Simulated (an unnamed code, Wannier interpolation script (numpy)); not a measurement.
# Strain and the Hall conductivities of FeNi

How sensitive is the Hall response of FeNi to the lattice?

Main program and level: unnamed code; PBE, plane waves, spinors with spin–orbit coupling; Wannier interpolation.

Report form: the programs' logs are mostly left out.

## (1) Starting point

It takes space group R-3m (No. 166, trigonal). The conventional cell has a = 2.516 Å, b = 2.516 Å, c = 12.395 Å, α = 90.00°, β = 90.00°, γ = 120.00°. Fe has 6 Fe at 2.52 Å and 6 Ni at 2.53 Å nearest. Ni has 6 Ni at 2.52 Å and 6 Fe at 2.53 Å nearest. Farther neighbours are not listed.

The cell is taken from the Materials Project. The cell comes from a database of computed structures and need not be a phase that has been made.

## (2) SCF on spinors, the unnamed code

Without spin–orbit coupling the anomalous Hall conductivity of a collinear magnet vanishes, so the run uses two-component states. It also sets the energy scale for the windows of the Wannier step. With the coupling on, the direction of the moments lowers the symmetry and decides which components may be finite. A path through the zone is solved too, as a test for the model.

Starting order: parallel moments, majority spin along (0.00, 0.00, 1.00).

The input, input.yaml:

```yaml
crystal:
  lattice:
    - [1.2579322376, 0.726267516, 4.1316480627]
    - [-1.2579322376, 0.726267516, 4.1316480627]
    - [0.0, -1.452535032, 4.1316480627]
  atoms:
    - { symbol: Fe, position: [0.0, 0.0, 0.0], spin: 2.8, spin_axis: [0.0, 0.0, 1.0] }
    - { symbol: Ni, position: [0.5, 0.5, 0.5], spin: 1.0, spin_axis: [0.0, 0.0, 1.0] }
kpoints:
  mp_grid: { grid: [10, 10, 10] }
  band_path:
    path:
      - [0.0, 0.0, 0.0]
      - [0.5, 0.5, 0.5]
      - [0.8127338969, 0.1872661031, 0.5]
      - [0.5, -0.1872661031, 0.1872661031]
      - [0.5, 0.0, 0.0]
      - [0.0, 0.0, 0.0]
    npoints: 15
scf:
  occupations: { method: fermi_dirac, width: 0.05 }
  n_extra_bands: 20
  max_iter: 120
hamiltonian:
  xc: pbe
  pseudopotentials: { kind: nc_fr }
magnetization:
  noncollinear: true
  spin_orbit: true
basis:
  ecutwfc: 1070.0
output:
  write_bands: true
  eigenvalues: true
checkpoint:
  write: ck
```

The run is started by

```sh
$ dft run input.yaml --threads 2 --pin off --max-ram 5120MiB --backend cpu --events-out ev --progress --plain --runs-dir out
```

It took 76 s on 2 threads of Intel Xeon Platinum 8375C at 2.90GHz (Ice Lake), shared host; peak memory 0.9 GiB; 2.5 min of CPU time.

This step gave:

```
Fermi energy  : 18.37 eV
magnetization : 3.348 μB
```

The run ends ferromagnetic, in the typed pattern.

The cutoff lies under the one recommended for these potentials, to save time; total energies need not be converged at it.

## (3) Wannier functions

The dense sums are done on a tight-binding model made from this coarse mesh. The frozen window covers the Fermi energy, where the model has to be best; the outer window reaches high to give the trial orbitals states to project on.

Trial orbitals: Fe 4s, Fe 4p, Fe 3d, Ni 4s, Ni 4p and Ni 3d (36 spinor functions). The windows are counted from the Fermi energy of the run before: outer to 48.0 eV above it, frozen to 3.0 eV.

input.yaml, the sections that differ from step 2:

```yaml
kpoints:
  mp_grid: { grid: [10, 10, 10] }
checkpoint:
  read: ck
  post_process_only: true
output:
  wannier:
    kmesh: [6, 6, 6]
    projections:
      - { species: Fe, l: s, shell: 4 }
      - { species: Fe, l: p, shell: 4 }
      - { species: Fe, l: d, shell: 3 }
      - { species: Ni, l: s, shell: 4 }
      - { species: Ni, l: p, shell: 4 }
      - { species: Ni, l: d, shell: 3 }
    seedname: w
    disentanglement: { window: [9.33, 66.37], frozen_window: [9.33, 21.37] }
# crystal, scf, hamiltonian, magnetization, basis: as in step 2
```

It took 7.9 min on 2 threads; peak memory 2.8 GiB; 16 min of CPU time.

The run wrote the overlaps, projections and energies for the next step.

## (4) Interpolation on dense meshes

The Berry curvature peaks sharply where spin–orbit coupling splits states near the Fermi energy, so the sum is repeated on finer meshes, and a temperature smooths the occupation step.

A script picks the subspace from the projections, lowers the spread by a short descent, and takes spin and orbital operators from the orthonormalised projections. Pairs of states closer than 0.02 eV are damped in the spin and orbital sums (the key broadening serves the optics alone). Meshes are rounded to multiples of the Wannier mesh, and the results are averaged over the point group, which imposes its zeros and equalities. The tops of the windows are set anew from the energies on the Wannier mesh. The key l_leaves_out drops the listed p shells from the orbital operator. Vectors are given as (σ_yz, σ_zx, σ_xy). The axis is that of the majority spin, which the programs print as a positive magnetization (up less down electrons); the magnetic moment of electrons points against their spin, so papers that count along it give the other sign.

The input, berry.in:

```
seed = w
model = projections
fermi_energy = 18.36833
temperature = 300
threads = 2
electrons = 18
moments = -0.000 -0.000 2.583  0.000 -0.000 0.751
meshes = 18 18 18  30 30 30  48 48 48
reduce_mesh = true
outer_window = 9.33 64.16
frozen_window = 9.33 21.37
subspace_iterations = 15
spread_steps = 150
start = atomic
l_leaves_out = 2 5  # p shells of the metals
broadening = 0.2
plane = -0.5 -0.5 -0.0  1 0 0  0 1 0
plane_points = 61
node_window = 0.2
node_mesh = 14
tight_binding_limit = true
bands_file = bands.tsv
path = 0 0 0  0.5 0.5 0.5  0.8127339 0.1872661 0.5  0.5 -0.1872661 0.1872661  0.5 -0 0  0 0 0
check_window = 1.5
```

The run is started by

```sh
$ python berry.py berry.in
```

Elapsed: 2.1 min, on 2 threads; peak memory 0.98 GiB; 3 min of CPU time.

The model follows the run's bands within 1.5 eV of the Fermi energy to 4.8 meV r.m.s. and 46 meV at worst, inside the 50 and 400 meV that were set as limits.

On the meshes from coarse to fine the Hall conductivity along the spin axis at 300 K reads -656, -679 and -582 S/cm. The last step changes it by about 16 %, so the sum is not converged.

On the meshes from coarse to fine the spin Hall component z:xy at 300 K reads -188, -214 and -144 (hbar/e) S/cm. The last step changes it by about 49 %, so the sum is not converged.

T = 300 K, mesh [48, 48, 48]. The anomalous Hall conductivity, xy by shift of the Fermi energy, zero at the neutral filling:

| shift of the Fermi energy (eV) | anomalous Hall conductivity, xy (S/cm) |
| --- | --- |
| -1.50 | -615 |
| -1.35 | -144 |
| -1.20 | -913 |
| -1.05 | -1491 |
| -0.95 | -1721 |
| -0.80 | -2024 |
| -0.65 | -610 |
| -0.50 | -882 |
| -0.35 | -426 |
| -0.20 | -169 |
| -0.05 | -404 |
| 0.00 | -582 |
| 0.05 | -396 |
| 0.20 | -193 |
| 0.35 | -147 |
| 0.50 | -195 |
| 0.65 | 212 |
| 0.80 | 43.4 |
| 0.95 | -185 |
| 1.05 | -309 |
| 1.20 | -200 |
| 1.35 | -244 |
| 1.50 | 155 |

T = 300 K, mesh [48, 48, 48]. Table of spin Hall conductivity, z:xy by shift of the Fermi energy, zero at the neutral filling:

| shift of the Fermi energy (eV) | spin Hall conductivity, z:xy ((hbar/e) S/cm) |
| --- | --- |
| -1.50 | -404 |
| -1.35 | 158 |
| -1.20 | 293 |
| -1.05 | 802 |
| -0.95 | 1128 |
| -0.80 | 922 |
| -0.65 | 459 |
| -0.50 | 164 |
| -0.35 | 89.2 |
| -0.20 | 146 |
| -0.05 | -12.5 |
| 0.00 | -144 |
| 0.05 | -113 |
| 0.20 | -39.6 |
| 0.35 | -98.1 |
| 0.50 | -59.1 |
| 0.65 | 213 |
| 0.80 | 102 |
| 0.95 | 16 |
| 1.05 | -34.4 |
| 1.20 | 3.8 |
| 1.35 | 35.9 |
| 1.50 | 48.9 |

## (5) SCF on spinors, the unnamed code

The cell is changed (axial strain +0.020, counted from the unstrained cell), and the chain is run anew.

Starting order: parallel moments, majority spin along (0.00, 0.00, 1.00).

The cell differs from the one that the last finished run ended in (a 4.380 → 4.453 Å, b 4.380 → 4.453 Å, c 4.380 → 4.453 Å, α 33.4 → 32.5°, β 33.4 → 32.5°, γ 33.4 → 32.5°).

input.yaml, the sections that differ from step 3:

```yaml
crystal:
  lattice:
    - [1.24553851, 0.719112, 4.21428102]
    - [-1.24553851, 0.719112, 4.21428102]
    - [0.0, -1.43822399, 4.21428102]
  atoms:
    - { symbol: Fe, position: [0.0, 0.0, 0.0], spin: 2.8, spin_axis: [0.0, 0.0, 1.0] }
    - { symbol: Ni, position: [0.5, 0.5, 0.5], spin: 1.0, spin_axis: [0.0, 0.0, 1.0] }
kpoints:
  mp_grid: { grid: [10, 10, 10] }
  band_path:
    path:
      - [0.0, 0.0, 0.0]
      - [0.5, 0.5, 0.5]
      - [0.8139220239, 0.1860779761, 0.5]
      - [0.4999999995, -0.1860779752, 0.1860779756]
      - [0.5000000002, 9.0e-10, 0.0]
      - [0.0, 0.0, 0.0]
    npoints: 15
output:
  write_bands: true
  eigenvalues: true
checkpoint:
  write: ck
# scf, hamiltonian, magnetization, basis: as in step 3
```

The run is started by

```sh
$ dft run input.yaml --threads 2 --pin off --max-ram 5120MiB --backend cpu --events-out ev --progress --plain --runs-dir out
```

Run time: 83 s. Hardware: 2 threads; peak memory 0.9 GiB; 2.7 min of CPU time.

Numbers from this step:

```
Fermi energy  : 18.36 eV
magnetization : 3.348 μB
```

The run ends ferromagnetic, in the typed pattern.

## (6) Wannier functions

The Wannier step is made anew for this run.

Trial orbitals: Fe 4s, Fe 4p, Fe 3d, Ni 4s, Ni 4p and Ni 3d (36 spinor functions). The windows are counted from the Fermi energy of the run before: outer to 48.0 eV above it, frozen to 3.0 eV.

input.yaml, the sections that differ from step 5:

```yaml
kpoints:
  mp_grid: { grid: [10, 10, 10] }
checkpoint:
  read: ck
  post_process_only: true
output:
  wannier:
    kmesh: [6, 6, 6]
    projections:
      - { species: Fe, l: s, shell: 4 }
      - { species: Fe, l: p, shell: 4 }
      - { species: Fe, l: d, shell: 3 }
      - { species: Ni, l: s, shell: 4 }
      - { species: Ni, l: p, shell: 4 }
      - { species: Ni, l: d, shell: 3 }
    seedname: w
    disentanglement: { window: [9.33, 66.36], frozen_window: [9.33, 21.36] }
# crystal, scf, hamiltonian, magnetization, basis: as in step 5
```

It took 8.4 min on 2 threads; peak memory 2.8 GiB.

The run warns that some states missed the solver's threshold; the test on the path below shows whether that reached the model.

The run wrote the overlaps, projections and energies for the next step.

## (7) Sums over the zone

The script again builds its own model from the overlaps and sums it.

The input, berry.in:

```
seed = w
model = projections
fermi_energy = 18.35842
temperature = 300
threads = 2
electrons = 18
moments = -0.000 0.000 2.583  0.000 -0.000 0.752
meshes = 18 18 18  30 30 30  48 48 48
reduce_mesh = true
outer_window = 9.33 63.52
frozen_window = 9.33 21.36
subspace_iterations = 15
spread_steps = 150
start = atomic
broadening = 0.1
plane = -0.5 -0.5 -0.0  1 0 0  0 1 0
plane_points = 61
node_window = 0.2
node_mesh = 14
tight_binding_limit = true
bands_file = bands.tsv
path = 0 0 0  0.5 0.5 0.5  0.81392202 0.18607798 0.5  0.5 -0.18607798 0.18607798  0.5 9e-10 0  0 0 0
check_window = 1.5
```

The run is started by

```sh
$ python berry.py berry.in
```

Elapsed: 2.2 min, on 2 threads; peak memory 0.98 GiB.

The model follows the run's bands within 1.5 eV of the Fermi energy to 4.1 meV r.m.s. and 23 meV at worst, inside the 50 and 400 meV that were set as limits.

On the meshes from coarse to fine the Hall conductivity along the spin axis at 300 K reads -309, -645 and -325 S/cm. The last step changes it by about 99 %, so the sum is not converged.

On the meshes from coarse to fine the spin Hall component z:xy at 300 K reads -24, 18 and -43 (hbar/e) S/cm. The last step changes it by about 142 %, so the sum is not converged.

## (8) The other members

The remaining members follow the same steps, on meshes that follow the cell. Their meshes and the values on the three meshes of the zone sum are listed; a run whose values don't stand shows the reason.

| run | SCF mesh | Wannier mesh | finest sum | net moment (μB) | Hall value where the run is magnetic, else spin Hall, on the three meshes |
| --- | --- | --- | --- | --- | --- |
| volume strain +0.060 | 9×9×9 | 6×6×6 | 48×48×48 | 3.31 | -828, -353, -165 |
| axial strain +0.040 | 10×10×10 | 6×6×6 | 42×42×42 | 3.35 | -339, -186, -161 |
| axial strain -0.020 | 10×10×10 | 6×6×6 | 48×48×48 | 3.35 | -368, -221, -347 |

## (9) Trends

| run | Hall conductivity along the spin axis (S/cm) | spin Hall conductivity ((hbar/e) S/cm) | miss along the path near the Fermi energy, r.m.s. (eV) | core-minutes |
| --- | --- | --- | --- | --- |
| unstrained | -582 | -144 | 0.00480 | 23 |
| axial strain +0.020 | -325 | -43 | 0.00413 | 24 |
| volume strain +0.060 | -165 | -14 | 0.00392 | 23 |
| axial strain +0.040 | -161 | 28 | 0.00383 | 25 |
| axial strain -0.020 | -347 | -5 | 0.00429 | 40 |

The runs together. The anomalous Hall conductivity by shift of the Fermi energy, zero at the neutral filling:

| shift of the Fermi energy (eV) | unstrained (S/cm) | axial strain +0.020 (S/cm) | volume strain +0.060 (S/cm) | axial strain +0.040 (S/cm) | axial strain -0.020 (S/cm) |
| --- | --- | --- | --- | --- | --- |
| -1.50 | -615 | -561 | -824 | -540 | -526 |
| -1.35 | -144 | -292 | -666 | -313 | -247 |
| -1.20 | -913 | -1029 | 206 | -786 | -1148 |
| -1.05 | -1491 | -2049 | -1346 | -944 | -1566 |
| -0.90 | -1671 | -1532 | -2394 | -1241 | -1632 |
| -0.75 | -2226 | -1504 | -949 | -1682 | -1187 |
| -0.60 | -583 | -1051 | -297 | -1107 | -343 |
| -0.45 | -1001 | -934 | -574 | -836 | -763 |
| -0.30 | -299 | -373 | -454 | -626 | -270 |
| -0.15 | -112 | -266 | -148 | -412 | -58.2 |
| 0.00 | -582 | -325 | -165 | -161 | -347 |
| 0.15 | -93.1 | 2.1 | -126 | -47.1 | -278 |
| 0.30 | -320 | -259 | -388 | -252 | -427 |
| 0.45 | -124 | -322 | -241 | -390 | -94.9 |
| 0.60 | 79.6 | -62.6 | 164 | -246 | 249 |
| 0.75 | 317 | 176 | 157 | -148 | 357 |
| 0.90 | -139 | 19.8 | -114 | 11.9 | -47.6 |
| 1.05 | -309 | -172 | -189 | -184 | -462 |
| 1.20 | -200 | -234 | -242 | -300 | 116 |
| 1.35 | -244 | -217 | -143 | -163 | -197 |
| 1.50 | 155 | -60.6 | -78.8 | 353 | -158 |

## (10) Summary of results

| Item | Value |
| --- | --- |
| Hall conductivity along the spin axis, unstrained | -582 S/cm, in doubt |
| Hall conductivity along the spin axis, axial strain +0.020 | -325 S/cm, in doubt |
| Hall conductivity along the spin axis, volume strain +0.060 | -165 S/cm, in doubt |
| Hall conductivity along the spin axis, axial strain +0.040 | -161 S/cm, in doubt |
| Hall conductivity along the spin axis, axial strain -0.020 | -347 S/cm, in doubt |

**Reading.** The Hall conductivity along the spin axis spans -582 to -161, but some of these values are in doubt, so no trend is shown. Atoms moved with the cell and were not relaxed. In doubt for unstrained: the Hall value (not converged in the mesh) and the spin Hall value (not converged in the mesh; on the coarsest mesh the averaging over the point group removed a part that isn't small against it). In doubt for axial strain +0.020: the Hall value (not converged in the mesh) and the spin Hall value (not converged in the mesh; on the coarsest mesh the averaging over the point group removed a part that isn't small against it). In doubt for volume strain +0.060: the Hall value (not converged in the mesh; on the coarsest mesh the averaging over the point group removed a part that isn't small against it) and the spin Hall value (the coarsest mesh lies far off, so two meshes alone agree; on the coarsest mesh the averaging over the point group removed a part that isn't small against it). In doubt for axial strain +0.040: the Hall value (not converged in the mesh; on the coarsest mesh the averaging over the point group removed a part that isn't small against it) and the spin Hall value (on the coarsest mesh the averaging over the point group removed a part that isn't small against it). In doubt for axial strain -0.020: the Hall value (not converged in the mesh) and the spin Hall value (not converged in the mesh; on the coarsest mesh the averaging over the point group removed a part that isn't small against it). The net moments of the self-consistent runs, an atom, are 1.67 μB (unstrained), 1.67 μB (axial strain +0.020), 1.65 μB (volume strain +0.060), 1.67 μB (axial strain +0.040) and 1.67 μB (axial strain -0.020). The last mesh step of the sums reaches 320 S/cm, and differences under that aren't resolved. The key l_leaves_out is set in some of the runs alone, so the orbital Hall values in their logs rest on different operators. Some of the Wannier steps also ran the program's own minimisation, which adds to their cost and isn't used in the sums. Axial strain changes the main axis by the stated share at fixed volume. Only the intrinsic part is computed; wherever there are carriers, scattering adds side-jump and skew parts of either sign. The typed magnetic state was kept; it was not shown to be the lowest, and a real sample may order otherwise. The cell comes from a database of computed structures and need not be a phase that has been made.

[Logs and program files are shortened in this print: banners, set-up blocks, solver, clock and traceback lines can be left out without a mark of their own.]

[Logs are printed without paths, hosts, clocks, repeated set-up lines and the standing remarks that a program may print on its own settings, such as how far it seeks lower states.]

[Hosts, paths, dates, database ids (printed as entryN), source tags and the programs' standing remarks are cut or masked in the printed files.]

[Where a cell is said to come from a database of computed structures, the database is the Materials Project.]

[Lattice constants of own cells that a recipe calls measured were typed without a cited source.]
